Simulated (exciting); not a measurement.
# Electron–core-hole interaction in the S K spectrum of HfS2, part 2 of 3

How far do the exchange and direct terms reshape the S K edge of HfS2?

exciting sodium; X-ray absorption, core-level Bethe-Salpeter equation, exchange and statically screened direct term, Tamm-Dancoff, all-electron LAPW+lo LDA.

So far. Step 3 (A richer basis for the empty states): Against the first ground state the total energy moves by -14 meV an atom and the gap by 0.00 eV.

### Step 4. Screening, kernels and BSE for S atom 2

The absorber has nearest neighbours 3 Hf at 2.54 Å (site symmetry 3m).

Contents of input.xml:

```
<input>
  <title>HfS2</title>
  <structure speciespath="." autormt="false" epslat="1.0e-5">
    <crystal>
      <basevect>6.8779684845 0.0000000000 0.0000000000</basevect>
      <basevect>-3.4389842423 5.9564954340 0.0000000000</basevect>
      <basevect>0.0000000000 0.0000000000 11.4433545968</basevect>
    </crystal>
    <species speciesfile="Hf.xml" rmt="2.300">
      <atom coord="0.0000000000 0.0000000000 0.0000000000"/>
    </species>
    <species speciesfile="S.xml" rmt="2.300">
      <atom coord="0.3333333333 0.6666666667 0.2360479500"/>
      <atom coord="0.6666666667 0.3333333333 0.7639520500"/>
    </species>
  </structure>
  <groundstate do="skip" xctype="LDA_PW" ngridk="5 5 2" rgkmax="7" gmaxvr="14" nempty="8" swidth="0.001" maxscl="100" epsengy="1e-5"/>
  <xs xstype="BSE" ngridk="5 5 2" ngridq="5 5 2" vkloff="0.097 0.273 0.493" rgkmax="7" nempty="34" gqmax="3" lmaxapwwf="5" lmaxemat="2" broad="0.01654" tevout="true">
    <energywindow intv="87.408 89.025" points="439"/>
    <screening screentype="full" nempty="56"/>
    <BSE xas="true" xasspecies="2" xasatom="1" xasedge="K" bsetype="singlet" nstlxas="1 30"/>
    <qpointset>
      <qpoint>0 0 0</qpoint>
    </qpointset>
    <plan>
      <doonly task="xsgeneigvec"/>
      <doonly task="writepmatxs"/>
      <doonly task="scrgeneigvec"/>
      <doonly task="scrwritepmat"/>
      <doonly task="screen"/>
      <doonly task="scrcoulint"/>
      <doonly task="exccoulint"/>
    </plan>
  </xs>
</input>
```

Contents of input.xml for the last start (plan only):

```
  <plan>
    <doonly task="bse"/>
  </plan>
```

Run with:

```
$ OMP_NUM_THREADS=1 mpirun -n 2 exciting
$ OMP_NUM_THREADS=2 exciting
```

Numbers of over 12 decimals in the logs are rounded to 6 here.

Output:

```text
| EXCITING SODIUM started for task xsgeneigvec ( 301)                          =
One-shot GS runs for BSE calculations
One-shot GS runs for k+qmt/2 grids
Info(xsgeneigvec): Generating eigenvectors for Q-point      1
Info(xsgeneigvec): Generation of eigenvectors finished
| EXCITING SODIUM started for task writepmatxs ( 320)                          =
Info(writepmatxs): Momentum matrix elements finished
| EXCITING SODIUM started for task scrgeneigvec ( 401)                         =
One-shot GS runs for BSE calculations
One-shot GS runs for k+qmt/2 grids
Info(xsgeneigvec): Generating eigenvectors for Q-point      1
Using screening GS parameters.
Info(xsgeneigvec): Generation of eigenvectors finished
| EXCITING SODIUM started for task scrwritepmat ( 420)                         =
Info(writepmatxs): Momentum matrix elements finished
Info(scrwritepmat): Momentum matrix elements for screening finished
| EXCITING SODIUM started for task screen ( 430)                               =
Info(screenlauncher): Calculating screening for unshifted q-grid.
Info(screenlauncher): Number of q points:      10
Info(screenlauncher): lowest (partially)  unoccupied state:     20
Info(screenlauncher): highest (partially) occupied state  :     19
Info(screenlauncher): number of occupied states considered:   19
Info(screenlauncher): number of unoccupied states considered:   57
Info(screenlauncher): Starting loop over q-points
Info(screenlauncher): Screening for unshifted q-grid finished
Info(screenlauncher): Screening finished
| EXCITING SODIUM started for task scrcoulint ( 440)                           =
Info(scrcoulintlauncher): Setting up screened Coulomb interaction matrix W.
Info(scrcoulintlauncher): Using momentum transfer vectors from list :   1 to  1
Info(scrcoulintlauncher): Calculating screened Coulomb interaction matrix W
Info(scrcoulintlauncher): Momentum transfer list index: iqmt=  1
Info(scrcoulintlauncher): Momentum transfer: vqmtl=   0.000   0.000   0.000
Info(scrcoulintlauncher): Calculating RR block of W
Info(scrcoulint): Inspecting occupations...
Info(setranges_modxs): Number of non-reduced k-points:       50
Info(setranges_modxs): Number of states considered:       54
Info(setranges_modxs): Number of (partially) occupied states:       10
Info(setranges_modxs): Highest (partially) occupied states:       19
Info(setranges_modxs): Number of (partially) unoccupied states:       35
Info(setranges_modxs): Lowest (partially) unoccupied states:       20
Info(scrcoulint): Selecting transitions...
Info(select_transitions): Inspecting transitions in the  band interval:
  lowest occupied state:   1
  highest occupied state:   2
  lowest unoccupied state:  20
  highest unoccupied state:  49
  Opening gap with a scissor of:      0.000/H      0.000/eV
Info(select_transitions): Number of participating transitions:    3000
Info(scrcoulint): Size of file SCCLI will be about     0.068396 GB
Info(scrcoulint): Using q-grid
Info(scrcoulint): Number of reduced q-points:     10
Info(scrcoulint): Number of non-reduced q-points:     50
Info(scrcoulint): Calculating W(G1,G2,qr) fourier coefficients
Info(scrcoulint): Calculating W matrix elements
Info(scrcoulintlauncher): Screened coulomb interaction finished for iqmt=   1
| EXCITING SODIUM started for task exccoulint ( 441)                           =
Info(exccoulintlauncher): Setting up exchange interaction matrix V.
Info(exccoulintlauncher): Using momentum transfer vectors from list :   1 to  1
Info(exccoulintlauncher):Calculating exchange interaction matrix V
Info(exccoulintlauncher): Momentum transfer list index: iqmt=  1
Info(exccoulintlauncher): Momentum transfer: vqmtl=   0.000   0.000   0.000
Info(exccoulintlauncher): Calculating RR block of V
Info(exccoulint): Inspecting occupations...
Info(setranges_modxs): Number of non-reduced k-points:       50
Info(setranges_modxs): Number of states considered:       54
Info(setranges_modxs): Number of (partially) occupied states:       10
Info(setranges_modxs): Highest (partially) occupied states:       19
Info(setranges_modxs): Number of (partially) unoccupied states:       35
Info(setranges_modxs): Lowest (partially) unoccupied states:       20
Info(exccoulint): Selecting transitions...
Info(select_transitions): Inspecting transitions in the  band interval:
  lowest occupied state:   1
  highest occupied state:   2
  lowest unoccupied state:  20
  highest unoccupied state:  49
  Opening gap with a scissor of:      0.000/H      0.000/eV
Info(select_transitions): Number of participating transitions:    3000
Info(exccoulint): Size of file EXCLI will be about     0.068396 GB
Info(exccoulint): Generating plane wave matrix elements for momentum transfer iqmt=   1
  Timing (in seconds)	   :    1355.100
Info(exccoulint): Generating V matrix elements
Info(exccoulint): Zeroing Coulomb potential at G+qmt index:  1
Info(exccoulintlauncher): Exchange interaction finished for iqmt=   1
| EXCITING SODIUM started for task bse ( 445)                                  =
Info(bselauncher): Init time:    2.843964
Info(bselauncher): Setting up and diagonalizing BSE Hamiltonian.
Info(bselauncher): Using momentum transfer vectors from list :   1 to  1
Info(bselauncher): Distributing qmt-points over   1 processes.
Info(bselauncher): BSE type: singlet
Info(bselauncher): Momentum transfer list index: iqmt=  1
Info(bselauncher): Momentum transfer: vqmtl=   0.000   0.000   0.000
Info(bse): Inspecting occupations...
Info(setranges_modxs): Number of non-reduced k-points:       50
Info(setranges_modxs): Number of states considered:       54
Info(setranges_modxs): Number of (partially) occupied states:       10
Info(setranges_modxs): Highest (partially) occupied states:       19
Info(setranges_modxs): Number of (partially) unoccupied states:       35
Info(setranges_modxs): Lowest (partially) unoccupied states:       20
Info(select_transitions): Inspecting transitions in the  band interval:
  lowest occupied state:   1
  highest occupied state:   2
  lowest unoccupied state:  20
  highest unoccupied state:  49
  Opening gap with a scissor of:      0.000/H      0.000/eV
Info(select_transitions): Number of participating transitions:    3000
Info(bse): Selecting transitions...
Info(bse):bsegap (eV):  2390.533030
Info(bse): Assembling BSE matrix
  RR/RA blocks of global BSE-Hamiltonian:
  Size of the Hamiltonian:    3000
  Number of k-points:      50
  Distributing matrix to   1 processes
  Local matrix shape   3000 x  3000
Info(bse): max local RAM needed for BSE matrices ~     0.134110 GB
Info(setup_bse_block): Setting up RR part of hamiltonian
Info(setup_bse_block): Singlet spin state
Info(bse): Diagonalizing RR Hamiltonian (TDA)
Info(bse): Invoking Lapack routine ZHEEVR
      3000 eigen solutions found in the interval:
         i1=       1 i2=    3000
Info(bse): Writing excition energies and oscillator strengths to text file.
Info(makespectrum_dist): Making spectrum using formula for coupling with time reversed AR basis.
Info(makespectrum_dist): Using formalism for vanishing momentum transfer.
Info(writederived): Writing quantities derived from the macroscopic dielectric function.
Info(bselauncher): Spectrum finished for iqmt=  1
Info(bselauncher): All done for BSE type singlet
```

It took 45 min on 2 MPI ranks of Intel Xeon at 2.50GHz (Skylake/Cascade Lake), shared host.

Wall time by task: xsgeneigvec 22 s, writepmatxs 60 s, scrgeneigvec 23 s, scrwritepmat 15 s, screen 6.4 min, scrcoulint 13 min, exccoulint 23 min, bse 56 s.

The S K spectrum of S atom 2 (energy from the Kohn–Sham onset, core level to the lowest empty state found on the meshes used, 2390.50 eV; the ground-state mesh sets it, and the shifted mesh has its lowest transition 0.03 eV above it; Im ε scaled to the maximum of the singlet run; cut below the end of the band set):

```csv
E (eV),isotropic,ε ⊥ c,ε ∥ c
-5.0,0.02,0.02,0.02
-4.5,0.02,0.02,0.03
-4.0,0.03,0.03,0.03
-3.5,0.03,0.03,0.04
-3.0,0.04,0.04,0.05
-2.5,0.05,0.05,0.07
-2.0,0.08,0.06,0.10
-1.5,0.12,0.09,0.18
-1.0,0.24,0.16,0.40
-0.5,0.52,0.33,0.90
0.0,0.65,0.60,0.75
0.5,0.70,0.74,0.64
1.0,0.73,0.78,0.63
1.5,0.72,0.73,0.71
2.0,0.61,0.59,0.66
2.5,0.59,0.61,0.53
3.0,0.90,1.06,0.58
3.5,0.88,1.03,0.59
4.0,0.72,0.75,0.66
4.5,0.65,0.62,0.72
5.0,0.67,0.65,0.71
5.5,0.74,0.77,0.69
6.0,0.72,0.76,0.65
6.5,0.60,0.62,0.55
7.0,0.59,0.60,0.59
7.5,0.71,0.68,0.76
8.0,0.76,0.74,0.80
8.5,0.71,0.73,0.67
9.0,0.63,0.69,0.50
9.5,0.61,0.65,0.52
10.0,0.55,0.56,0.54
10.5,0.44,0.44,0.43
11.0,0.34,0.33,0.35
11.5,0.29,0.28,0.32
12.0,0.28,0.28,0.29
12.5,0.29,0.30,0.26
13.0,0.31,0.33,0.29
13.5,0.37,0.36,0.38
14.0,0.36,0.37,0.35
14.5,0.35,0.36,0.32
15.0,0.36,0.35,0.37
15.5,0.37,0.35,0.42
16.0,0.37,0.33,0.45
16.5,0.35,0.31,0.44
17.0,0.31,0.29,0.35
17.5,0.31,0.29,0.33
18.0,0.32,0.31,0.32
18.5,0.32,0.33,0.31
19.0,0.31,0.31,0.29
19.5,0.30,0.31,0.30
20.0,0.30,0.31,0.28
20.5,0.29,0.31,0.26
21.0,0.26,0.26,0.24
```

Maxima (height): 1.3 eV (0.73), 3.2 eV (1.00), 5.7 eV (0.77), 8.1 eV (0.76), 13.6 eV (0.38), 15.4 eV (0.37) and 18.5 eV (0.32).

The Hamiltonian has 3000 rows. The lowest groups of eigenvalues and the brightest ones, on the scale above (the program counts from the shifted mesh's onset, 0.03 eV higher). Core spinors bring spin-forbidden partners, so dark means forbidden by spin or by symmetry, and the shifted mesh splits states that symmetry would keep together:

```csv
energy (eV),states within 10 meV,relative strength
-0.491,2,0.66
-0.358,2,0.30
-0.259,2,0.22
-0.206,2,0.024
-0.161,2,0.0048
-0.116,2,0.014
0.247,2,0.27
0.885,4,0.23
3.070,2,0.36
3.154,2,0.97
3.178,2,1.00
```

### Step 5. Independent particles

input.xml, as its differences from that of step 4:

```diff
@@ -20,3 +20,3 @@
     <screening screentype="full" nempty="56"/>
-    <BSE xas="true" xasspecies="2" xasatom="1" xasedge="K" bsetype="singlet" nstlxas="1 30"/>
+    <BSE xas="true" xasspecies="2" xasatom="1" xasedge="K" bsetype="IP" nstlxas="1 30"/>
     <qpointset>
@@ -25,9 +25,3 @@
     <plan>
-      <doonly task="xsgeneigvec"/>
-      <doonly task="writepmatxs"/>
-      <doonly task="scrgeneigvec"/>
-      <doonly task="scrwritepmat"/>
-      <doonly task="screen"/>
-      <doonly task="scrcoulint"/>
-      <doonly task="exccoulint"/>
+      <doonly task="bse"/>
     </plan>
```

Run with:

```
$ OMP_NUM_THREADS=2 exciting
```

Output:

```text
| EXCITING SODIUM started for task bse ( 445)                                  =
Info(bselauncher): Init time:    2.877299
Info(bselauncher): Setting up and diagonalizing BSE Hamiltonian.
Info(bselauncher): Using momentum transfer vectors from list :   1 to  1
Info(bselauncher): Distributing qmt-points over   1 processes.
Info(bselauncher): BSE type: IP
Info(bselauncher): Momentum transfer list index: iqmt=  1
Info(bselauncher): Momentum transfer: vqmtl=   0.000   0.000   0.000
Info(bse): Inspecting occupations...
Info(setranges_modxs): Number of non-reduced k-points:       50
[...]
highest unoccupied state:  49
  Opening gap with a scissor of:      0.000/H      0.000/eV
Info(select_transitions): Number of participating transitions:    3000
Info(bse): Selecting transitions...
Info(bse):bsegap (eV):  2390.533030
Info(bse): IP requested, nothing much to do
Info(bse): Writing excition energies and oscillator strengths to text file.
Info(makespectrum_dist): Making spectrum using formula for coupling with time reversed AR basis.
Info(makespectrum_dist): Using formalism for vanishing momentum transfer.
Info(writederived): Writing quantities derived from the macroscopic dielectric function.
Info(bselauncher): Spectrum finished for iqmt=  1
Info(bselauncher): All done for BSE type IP
```

The job ended after 4.5 s (2 threads).

Maxima (height): 4.5 eV (0.59), 6.4 eV (0.71), 8.8 eV (0.76), 10.5 eV (0.79) and 16.9 eV (0.49); 4 lower ones aren't listed. The spectrum differs from the singlet run by 43 % r.m.s. The highest maximum lies at 10.5 eV (0.79), against 3.2 eV (1.00).

### Step 6. Exchange alone

input.xml, as its differences from that of step 5:

```diff
@@ -20,3 +20,3 @@
     <screening screentype="full" nempty="56"/>
-    <BSE xas="true" xasspecies="2" xasatom="1" xasedge="K" bsetype="IP" nstlxas="1 30"/>
+    <BSE xas="true" xasspecies="2" xasatom="1" xasedge="K" bsetype="RPA" nstlxas="1 30"/>
     <qpointset>
```

Run with:

```
$ OMP_NUM_THREADS=2 exciting
```

Output:

```text
| EXCITING SODIUM started for task bse ( 445)                                  =
Info(bselauncher): Init time:    3.073206
Info(bselauncher): Setting up and diagonalizing BSE Hamiltonian.
Info(bselauncher): Using momentum transfer vectors from list :   1 to  1
Info(bselauncher): Distributing qmt-points over   1 processes.
Info(bselauncher): BSE type: RPA
Info(bselauncher): Momentum transfer list index: iqmt=  1
Info(bselauncher): Momentum transfer: vqmtl=   0.000   0.000   0.000
Info(bse): Inspecting occupations...
Info(setranges_modxs): Number of non-reduced k-points:       50
[...]
Info(setup_bse_block): Setting up RR part of hamiltonian
Info(setup_bse_block): Using RPA approximation
Info(bse): Diagonalizing RR Hamiltonian (TDA)
Info(bse): Invoking Lapack routine ZHEEVR
      3000 eigen solutions found in the interval:
         i1=       1 i2=    3000
Info(bse): Writing excition energies and oscillator strengths to text file.
Info(makespectrum_dist): Making spectrum using formula for coupling with time reversed AR basis.
Info(makespectrum_dist): Using formalism for vanishing momentum transfer.
Info(writederived): Writing quantities derived from the macroscopic dielectric function.
Info(bselauncher): Spectrum finished for iqmt=  1
Info(bselauncher): All done for BSE type RPA
```

Elapsed: 58 s, on 2 threads.

Maxima (height): 4.5 eV (0.59), 6.4 eV (0.71), 8.8 eV (0.76), 10.5 eV (0.79) and 16.9 eV (0.49); 4 lower ones aren't listed. The spectrum is that of the independent-particle run within 1 %.

### Step 7. Direct term alone

input.xml, as its differences from that of step 6:

```diff
@@ -20,3 +20,3 @@
     <screening screentype="full" nempty="56"/>
-    <BSE xas="true" xasspecies="2" xasatom="1" xasedge="K" bsetype="RPA" nstlxas="1 30"/>
+    <BSE xas="true" xasspecies="2" xasatom="1" xasedge="K" bsetype="triplet" nstlxas="1 30"/>
     <qpointset>
```

Run with:

```
$ OMP_NUM_THREADS=2 exciting
```

Output:

```text
| EXCITING SODIUM started for task bse ( 445)                                  =
Info(bselauncher): Init time:    2.930193
Info(bselauncher): Setting up and diagonalizing BSE Hamiltonian.
Info(bselauncher): Using momentum transfer vectors from list :   1 to  1
Info(bselauncher): Distributing qmt-points over   1 processes.
Info(bselauncher): BSE type: triplet
Info(bselauncher): Momentum transfer list index: iqmt=  1
Info(bselauncher): Momentum transfer: vqmtl=   0.000   0.000   0.000
Info(bse): Inspecting occupations...
[...]
Info(setup_bse_block): Setting up RR part of hamiltonian
Info(setup_bse_block): Triplet spin state
Info(bse): Diagonalizing RR Hamiltonian (TDA)
Info(bse): Invoking Lapack routine ZHEEVR
      3000 eigen solutions found in the interval:
         i1=       1 i2=    3000
Info(bse): Writing excition energies and oscillator strengths to text file.
Info(makespectrum_dist): Making spectrum using formula for coupling with time reversed AR basis.
Info(makespectrum_dist): Using formalism for vanishing momentum transfer.
Info(writederived): Writing quantities derived from the macroscopic dielectric function.
Info(bselauncher): Spectrum finished for iqmt=  1
Info(bselauncher): All done for BSE type triplet
```

Run time: 62 s. Hardware: 2 threads.

Maxima (height): 1.2 eV (0.74), 3.2 eV (1.00), 5.7 eV (0.77), 8.1 eV (0.76) and 13.6 eV (0.38); 2 lower ones aren't listed. The spectrum is that of the singlet run within 1 %.

(Part 2 of 3 ends here.)

[Banner, clock and machine lines of the logs are left out without a mark of their own.]

[Logs are printed without paths, hosts, clocks, repeated set-up lines and the standing remarks that a program may print on its own settings, such as how far it seeks lower states.]

[Hosts, paths, dates, database ids (printed as entryN), source tags and the programs' standing remarks are cut or masked in the printed files.]
